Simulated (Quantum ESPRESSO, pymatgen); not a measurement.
# LiNbO3: a ladder of relaxations against experiment

A determination of LiNbO3 (doi:10.1107/S0108768193012820, 1994; from the Crystallography Open Database) has the symmetry R3c by its coordinates and, in the standard setting, a = 5.1513 Å, c = 13.8654 Å, at 300 K. Of 4 other database entries left by a screen for date, conditions and known doubts (one for each paper, copies merged, outliers from papers on other subjects dropped), 4 agree within 0.3 % on the edges; their volumes differ by -0.6 to 0.0 %. The database also has entries of this formula in R-3c and R-3, which weren't examined. The runs start from another database entry of the same phase, not among these (a = 5.1516 Å, c = 13.8690 Å). The calculations give a static lattice, without the thermal and zero-point expansion that the measured cell holds, so a cell somewhat smaller than measured can be the better one. How near does each level of theory come, and at what cost?

Method: plane-wave DFT, scalar-relativistic, without spin-orbit coupling; levels PBE, PBEsol, LDA, vdW-DF-cx, rev-vdW-DF2 and PBE-D3(BJ), program as each step says, in Quantum ESPRESSO 7.5.

### 1. The structure

The structure is trigonal, space group R3c (No. 161). Conventional cell: a = 5.152 Å, b = 5.152 Å, c = 13.869 Å, α = 90.00°, β = 90.00°, γ = 120.00°. Nearest to Li lie 6 O at 2.07 to 2.24 Å. Nearest to Nb lie 6 O at 1.88 to 2.13 Å. Nearest to O lie 2 Nb at 1.88 to 2.13 Å and 2 Li at 2.07 to 2.24 Å. Farther neighbours and most contacts between anions are not listed.

### 2. PBE, the base run (Quantum ESPRESSO, GBRV 1.5 ultrasoft)

The work starts with PBE at the base settings of this series. The cutoff is 544 eV.

pw.in reads:

```
&control
  calculation = 'vc-relax'
  pseudo_dir = './'
  outdir = './tmp'
  disk_io = 'none'
  tstress = .true.
  tprnfor = .true.
  forc_conv_thr = 3.89e-04
  etot_conv_thr = 1.0e-4
  nstep = 60
/
&system
  ibrav = 0
  nat = 10
  ntyp = 3
  ecutwfc = 40
  ecutrho = 240
  occupations = 'smearing'
  smearing = 'fd'
  degauss = 0.00367
/
&electrons
  conv_thr = 5.0e-08
  mixing_beta = 0.4
  electron_maxstep = 120
/
&ions
/
&cell
  press_conv_thr = 0.15
/
ATOMIC_SPECIES
  Li 6.940 li_pbe_v1.4.uspp.F.UPF
  Nb 92.906 nb_pbe_v1.uspp.F.UPF
  O 15.999 o_pbe_v1.2.uspp.F.UPF
CELL_PARAMETERS angstrom
  2.57580000 1.48713882 4.62300000
  -2.57580000 1.48713882 4.62300000
  0.00000000 -2.97427765 4.62300000
ATOMIC_POSITIONS crystal
  Li 0.28150000 0.28150000 0.28150000
  Li 0.78150000 0.78150000 0.78150000
  Nb 0.00005500 0.00005500 0.00005500
  Nb 0.50005500 0.50005500 0.50005500
  O 0.11231000 0.35836000 0.71959000
  O 0.71959000 0.11231000 0.35836000
  O 0.35836000 0.71959000 0.11231000
  O 0.21959000 0.85836000 0.61231000
  O 0.85836000 0.61231000 0.21959000
  O 0.61231000 0.21959000 0.85836000
K_POINTS automatic
  6 6 6 0 0 0
```

Launch:

```
$ OMP_NUM_THREADS=1 mpirun -n 4 pw.x -nk 4 -in pw.in > pw.x.log
```

Output:

```text
Program PWSCF v.7.5 starts

     This program is part of the open-source Quantum ESPRESSO suite
     for quantum simulation of materials; please cite
         "P. Giannozzi et al., J. Phys.:Condens. Matter 21 395502 (2009);
         "P. Giannozzi et al., J. Phys.:Condens. Matter 29 465901 (2017);
         "P. Giannozzi et al., J. Chem. Phys. 152 154105 (2020);
          URL
     in publications or presentations arising from this work. More details at

     Parallel version (MPI & OpenMP), running on       4 processor cores
     Number of MPI processes:                 4
     Threads/MPI process:                     1

     MPI processes distributed on     1 nodes
     18909 MiB available memory on the printing compute node when the environment starts

     Current dimensions of program PWSCF are:
     Max number of different atomic species (ntypx) = 10
     Max number of k-points (npk) =  40000
     Max angular momentum in pseudopotentials (lmaxx) =  4
     Message from routine setup:
     using ibrav=0 with symmetry is DISCOURAGED, use correct ibrav instead

     K-points division:     npool     =       4
     Subspace diagonalization in iterative solution of the eigenvalue problem:
     a serial algorithm will be used

     G-vector sticks info
     --------------------
     sticks:   dense  smooth     PW     G-vecs:    dense   smooth      PW
     Sum        1701    1131    343                45037    24515    4105

     Using Slab Decomposition

     bravais-lattice index     =            0
     lattice parameter (alat)  =      10.3881  a.u.
     unit-cell volume          =     717.0268 (a.u.)^3
     number of atoms/cell      =           10
     number of atomic types    =            3
     number of electrons       =        68.00
     number of Kohn-Sham states=           41
     kinetic-energy cutoff     =      40.0000  Ry
     charge density cutoff     =     240.0000  Ry
     scf convergence threshold =      5.0E-08
     mixing beta               =       0.4000
     number of iterations used =            8  plain     mixing
     energy convergence thresh.=      1.0E-04
     force convergence thresh. =      3.9E-04
     press convergence thresh. =      1.5E-01
     Exchange-correlation= SLA  PW   PBE  PBE
                           (   1   4   3   4   0   0   0)
     nstep                     =           60

     celldm(1)=  10.388073  celldm(2)=   0.000000  celldm(3)=   0.000000
     celldm(4)=   0.000000  celldm(5)=   0.000000  celldm(6)=   0.000000

     crystal axes: (cart. coord. in units of alat)
               a(1) = (   0.468572   0.270530   0.840984 )
               a(2) = (  -0.468572   0.270530   0.840984 )
               a(3) = (   0.000000  -0.541060   0.840984 )

     reciprocal axes: (cart. coord. in units 2 pi/alat)
               b(1) = (  1.067073  0.616075  0.396361 )
               b(2) = ( -1.067073  0.616075  0.396361 )
               b(3) = (  0.000000 -1.232149  0.396361 )

     PseudoPot. # 1 for Li read from file:
     ./li_pbe_v1.4.uspp.F.UPF
     Pseudo is Ultrasoft, Zval =  3.0
     Generated by new atomic code, or converted to UPF format
     Using radial grid of  751 points,  5 beta functions with:
                l(1) =   0
                l(2) =   0
                l(3) =   0
                l(4) =   1
                l(5) =   1
     Q(r) pseudized with 10 coefficients,  rinner =    1.150   1.150   1.150

     PseudoPot. # 2 for Nb read from file:
     ./nb_pbe_v1.uspp.F.UPF
     Pseudo is Ultrasoft + core correction, Zval = 13.0
     Generated by new atomic code, or converted to UPF format
     Using radial grid of  887 points,  6 beta functions with:
                l(1) =   0
                l(2) =   0
                l(3) =   1
                l(4) =   1
                l(5) =   2
[...]
Q(r) pseudized with  6 coefficients,  rinner =    1.000   1.000   1.000
                                                       1.000   1.000

     PseudoPot. # 3 for O  read from file:
     ./o_pbe_v1.2.uspp.F.UPF
     Pseudo is Ultrasoft + core correction, Zval =  6.0
     Generated by new atomic code, or converted to UPF format
     Using radial grid of  737 points,  5 beta functions with:
[...]
Q(r) pseudized with  8 coefficients,  rinner =    0.900   0.900   0.900
                                                       0.900   0.900

     atomic species   valence    mass     pseudopotential
     Li                3.00     6.94000     Li( 1.00)
     Nb               13.00    92.90600     Nb( 1.00)
     O                 6.00    15.99900     O ( 1.00)

      6 Sym. Ops. (no inversion) found ( 3 have fractional translation)

   Cartesian axes

     site n.     atom                  positions (alat units)
         1        Li     tau(   1) = (   0.0000000  -0.0000000   0.7102110  )
         2        Li     tau(   2) = (  -0.0000000  -0.0000000   1.9716871  )
         3        Nb     tau(   3) = (  -0.0000000  -0.0000000   0.0001388  )
         4        Nb     tau(   4) = (   0.0000000  -0.0000000   1.2616148  )
         5        O      tau(   5) = (  -0.1152921  -0.2620110   1.0009897  )
         6        O      tau(   6) = (   0.2845542   0.0311596   1.0009897  )
[...]
Pseudo is Ultrasoft + core correction, Zval = 13.0
     Generated by new atomic code, or converted to UPF format
     Using radial grid of  887 points,  6 beta functions with:
[...]
Q(r) pseudized with  6 coefficients,  rinner =    1.000   1.000   1.000
                                                       1.000   1.000

     PseudoPot. # 3 for O  read from file:
     ./o_pbe_v1.2.uspp.F.UPF
     Pseudo is Ultrasoft + core correction, Zval =  6.0
     Generated by new atomic code, or converted to UPF format
     Using radial grid of  737 points,  5 beta functions with:
                l(1) =   0
                l(2) =   0
                l(3) =   1
                l(4) =   1
                l(5) =   2
     Q(r) pseudized with  8 coefficients,  rinner =    0.900   0.900   0.900
                                                       0.900   0.900

     atomic species   valence    mass     pseudopotential
     Li                3.00     6.94000     Li( 1.00)
     Nb               13.00    92.90600     Nb( 1.00)
     O                 6.00    15.99900     O ( 1.00)

      6 Sym. Ops. (no inversion) found ( 3 have fractional translation)

   Cartesian axes

     site n.     atom                  positions (alat units)
         1        Li     tau(   1) = (  -0.0000000  -0.0000000   0.7180538  )
         2        Li     tau(   2) = (  -0.0000000  -0.0000000   1.9929800  )
         3        Nb     tau(   3) = (   0.0000000  -0.0000000   0.0009072  )
         4        Nb     tau(   4) = (   0.0000000  -0.0000000   1.2758333  )
         5        O      tau(   5) = (  -0.1168813  -0.2654014   1.0113166  )
         6        O      tau(   6) = (   0.2882850   0.0314785   1.0113166  )
         7        O      tau(   7) = (  -0.1714037   0.2339229   1.0113166  )
         8        O      tau(   8) = (  -0.3007649  -0.0386838   1.4362919  )
         9        O      tau(   9) = (   0.1168813   0.2798119   1.4362919  )
        10        O      tau(  10) = (   0.1838836  -0.2411281   1.4362919  )

     number of k points=    32  Fermi-Dirac smearing, width (Ry)=  0.0037
     [... k-point list left out ...]

     Dense  grid:    46183 G-vectors     FFT dimensions: (  54,  54,  54)

     Smooth grid:    25103 G-vectors     FFT dimensions: (  48,  48,  48)

     Estimated max dynamical RAM per process >     101.16 MB

     Estimated total dynamical RAM >     370.83 MB

     Check: negative core charge=   -0.000004

     Initial potential from superposition of free atoms

     starting charge      67.0930, renormalised to      68.0000
     Starting wfcs are   60 randomized atomic wfcs

[...]
per-process dynamical memory:    79.7 Mb

     Self-consistent Calculation

[...]
c_bands:  1 eigenvalues not converged
     c_bands:  1 eigenvalues not converged
[...]
total energy              =    -459.63114652 Ry
[...]
iteration #  9     ecut=    40.00 Ry     beta= 0.40
     Davidson diagonalization with overlap
     ethr =  4.01E-08,  avg # of iterations =  2.0

     total cpu time spent up to now is      246.6 secs

     total energy              =    -459.63115190 Ry
     estimated scf accuracy    <       0.00000018 Ry

     iteration # 10     ecut=    40.00 Ry     beta= 0.40
     Davidson diagonalization with overlap
     c_bands:  1 eigenvalues not converged
     ethr =  2.62E-10,  avg # of iterations =  7.0

     total cpu time spent up to now is      250.9 secs

     total energy              =    -459.63115212 Ry
     estimated scf accuracy    <       0.00000034 Ry

     iteration # 11     ecut=    40.00 Ry     beta= 0.40
     Davidson diagonalization with overlap
     ethr =  2.62E-10,  avg # of iterations =  2.4

     total cpu time spent up to now is      253.8 secs

     total energy              =    -459.63115219 Ry
     estimated scf accuracy    <          9.6E-09 Ry

     iteration # 12     ecut=    40.00 Ry     beta= 0.40
     Davidson diagonalization with overlap
     ethr =  1.41E-11,  avg # of iterations =  3.2

     total cpu time spent up to now is      256.9 secs

     total energy              =    -459.63115220 Ry
     estimated scf accuracy    <          8.3E-10 Ry

     iteration # 13     ecut=    40.00 Ry     beta= 0.40
     Davidson diagonalization with overlap
     ethr =  1.22E-12,  avg # of iterations =  3.2

     total cpu time spent up to now is      259.9 secs

     End of self-consistent calculation
     [... eigenvalues left out ...]
     the Fermi energy is     8.4619 ev

!    total energy              =    -459.63115220 Ry
     estimated scf accuracy    <          2.7E-10 Ry
     smearing contrib. (-TS)   =      -0.00000000 Ry
     internal energy E=F+TS    =    -459.63115220 Ry

     The total energy is F=E-TS. E is the sum of the following terms:
     one-electron contribution =    -153.94163532 Ry
     hartree contribution      =     107.83799747 Ry
     xc contribution           =     -87.57625434 Ry
     ewald contribution        =    -325.95126001 Ry

     convergence has been achieved in  13 iterations

     Forces acting on atoms (cartesian axes, Ry/au):

[...]
atom    6 type  3   force =     0.00003144   -0.00003145   -0.00003605
     atom    7 type  3   force =     0.00001152    0.00004296   -0.00003605
     atom    8 type  3   force =    -0.00001152    0.00004296   -0.00003605
     atom    9 type  3   force =     0.00004296   -0.00001150   -0.00003605
     atom   10 type  3   force =    -0.00003144   -0.00003145   -0.00003605

     Total force =     0.000189     Total SCF correction =     0.000019
     SCF correction compared to forces is large: reduce conv_thr to get better values

     Computing stress (Cartesian axis) and pressure

          total   stress  (Ry/bohr**3)                   (kbar)     P=        0.33
   0.00000218   0.00000000   0.00000000            0.32        0.00        0.00
   0.00000000   0.00000218   0.00000000            0.00        0.32        0.00
   0.00000000   0.00000000   0.00000239            0.00        0.00        0.35

     Message from routine punch:
     Nothing written, as per user request (disk_io='none')

     [... timings left out ...]
=------------------------------------------------------------------------------=
   JOB DONE.
=------------------------------------------------------------------------------=
```

The job ended after 4.4 min (4 MPI ranks of Arm Neoverse V1, shared host; peak memory 0.53 GiB).

Step by step:

| step | energy less that of the first step (eV) | largest force (eV/Å) | volume (Å³) |
| --- | --- | --- | --- |
| 1 | 0.0000 | 0.2231 | 106.25 |
| 2 | -0.0330 | 0.2167 | 108.92 |
| 3 | -0.0382 | 0.1038 | 108.63 |
| 4 | -0.0403 | 0.0227 | 108.76 |
| 5 | -0.0407 | 0.0128 | 108.97 |
| 6 | -0.0408 | 0.0078 | 109.06 |
| 7 | -0.0408 | 0.0052 | 109.06 |
| 8 | -0.0408 | 0.0032 | 109.06 |
| 9 | -0.0408 | 0.0025 | 109.05 |
| 10 | -0.0408 | 0.0019 | 109.04 |
| 11 | -0.0418 | 0.0023 | 109.04 |

| conventional cell, symmetrised | before | after | change |
| --- | --- | --- | --- |
| a (Å) | 5.152 | 5.191 | +0.8 % |
| b (Å) | 5.152 | 5.191 | +0.8 % |
| c (Å) | 13.869 | 14.017 | +1.1 % |
| volume (Å³/atom) | 10.63 | 10.90 | +2.6 % |

The relaxed structure:

```
CELL_PARAMETERS angstrom
2.59557 1.49855 4.67229
-2.59557 1.49855 4.67229
0.00000 -2.99711 4.67229
ATOMIC_POSITIONS crystal
Li 0.28161 0.28161 0.28161
Li 0.78161 0.78161 0.78161
Nb 0.00036 0.00036 0.00036
Nb 0.50036 0.50036 0.50036
O 0.11059 0.35813 0.72114
O 0.72114 0.11059 0.35813
O 0.35813 0.72114 0.11059
O 0.22114 0.85813 0.61059
O 0.85813 0.61059 0.22114
O 0.61059 0.22114 0.85813
```

Quantum ESPRESSO ends a cell relaxation with one calculation on a basis chosen anew, whose energy isn't comparable with those of the walk. The program keeps the symmetry of the start, so no distortion to lower symmetry was tested.

Conventional cell: a = 5.1912 Å (+0.77 %), c = 14.0169 Å (+1.09 %); volume 10.904 Å³ an atom.

PBE: volume error +2.7 %.

### 3. PBEsol

PBEsol weakens the gradient correction of PBE to suit densely packed solids, so it should fall between LDA and PBE.

Changes to pw.in since step 2:

```diff
@@ -32,5 +32,5 @@
 ATOMIC_SPECIES
-  Li 6.940 li_pbe_v1.4.uspp.F.UPF
-  Nb 92.906 nb_pbe_v1.uspp.F.UPF
-  O 15.999 o_pbe_v1.2.uspp.F.UPF
+  Li 6.940 li_pbesol_v1.4.uspp.F.UPF
+  Nb 92.906 nb_pbesol_v1.uspp.F.UPF
+  O 15.999 o_pbesol_v1.2.uspp.F.UPF
 CELL_PARAMETERS angstrom
```

Output:

```text
[banner, memory and clock lines left out]
Program PWSCF v.7.5 starts

          URL

     Message from routine setup:
     using ibrav=0 with symmetry is DISCOURAGED, use correct ibrav instead

     G-vector sticks info

     bravais-lattice index     =            0
     lattice parameter (alat)  =      10.3881  a.u.
     unit-cell volume          =     717.0268 (a.u.)^3
     number of atoms/cell      =           10
[...]
SCF correction compared to forces is large: reduce conv_thr to get better values

     Computing stress (Cartesian axis) and pressure

          total   stress  (Ry/bohr**3)                   (kbar)     P=       -0.05
[...]
-0.00000000  -0.00000008  -0.00000000           -0.00       -0.01       -0.00
  -0.00000000  -0.00000000  -0.00000093           -0.00       -0.00       -0.14

     Message from routine punch:
     Nothing written, as per user request (disk_io='none')

     [... timings left out ...]
[key lines of the parts left out:]
!    total energy              =    -459.01228700 Ry
the Fermi energy is     8.8848 ev
convergence has been achieved in  12 iterations
```

Run time: 5.1 min. Hardware: 4 MPI ranks; peak memory 0.53 GiB.

Conventional cell: a = 5.1353 Å (-0.31 %), c = 13.8289 Å (-0.26 %); volume 10.528 Å³ an atom.

PBEsol: volume error -0.9 %, against +2.7 % for PBE; the edges move by 1.34 % at most.

### 4. LDA

LDA binds too strongly as a rule, so it should give a small cell.

Changes to pw.in since step 3:

```diff
@@ -32,5 +32,5 @@
 ATOMIC_SPECIES
-  Li 6.940 li_pbesol_v1.4.uspp.F.UPF
-  Nb 92.906 nb_pbesol_v1.uspp.F.UPF
-  O 15.999 o_pbesol_v1.2.uspp.F.UPF
+  Li 6.940 li_lda_v1.4.uspp.F.UPF
+  Nb 92.906 nb_lda_v1.uspp.F.UPF
+  O 15.999 o_lda_v1.2.uspp.F.UPF
 CELL_PARAMETERS angstrom
```

Output:

```text
[banner, memory and clock lines left out]
Program PWSCF v.7.5 starts

          URL

     Message from routine setup:
     using ibrav=0 with symmetry is DISCOURAGED, use correct ibrav instead

     G-vector sticks info

     bravais-lattice index     =            0
     lattice parameter (alat)  =      10.3881  a.u.
     unit-cell volume          =     717.0268 (a.u.)^3
     number of atoms/cell      =           10
[...]
Total force =     0.000467     Total SCF correction =     0.000006

     Computing stress (Cartesian axis) and pressure

          total   stress  (Ry/bohr**3)                   (kbar)     P=        0.00
[...]
-0.00000000   0.00000035   0.00000000           -0.00        0.05        0.00
  -0.00000000   0.00000000  -0.00000069           -0.00        0.00       -0.10

     Message from routine punch:
     Nothing written, as per user request (disk_io='none')

     [... timings left out ...]
[key lines of the parts left out:]
!    total energy              =    -459.57274009 Ry
the Fermi energy is     9.3019 ev
convergence has been achieved in  13 iterations
```

Run time: 5.8 min. Hardware: 4 MPI ranks; peak memory 0.53 GiB; 23 min of CPU time.

Conventional cell: a = 5.0707 Å (-1.56 %), c = 13.6929 Å (-1.24 %); volume 10.163 Å³ an atom.

LDA: volume error -4.3 %, against +2.7 % for PBE; the edges move by 2.32 % at most.

(Continued in part 2 of 2.)

[Logs are printed without paths, hosts, clocks, repeated set-up lines and the standing remarks that a program may print on its own settings, such as how far it seeks lower states.]

[Hosts, paths, dates, database ids (printed as entryN), source tags and the programs' standing remarks are cut or masked in the printed files.]

[Quantum ESPRESSO's closing line is left out.]
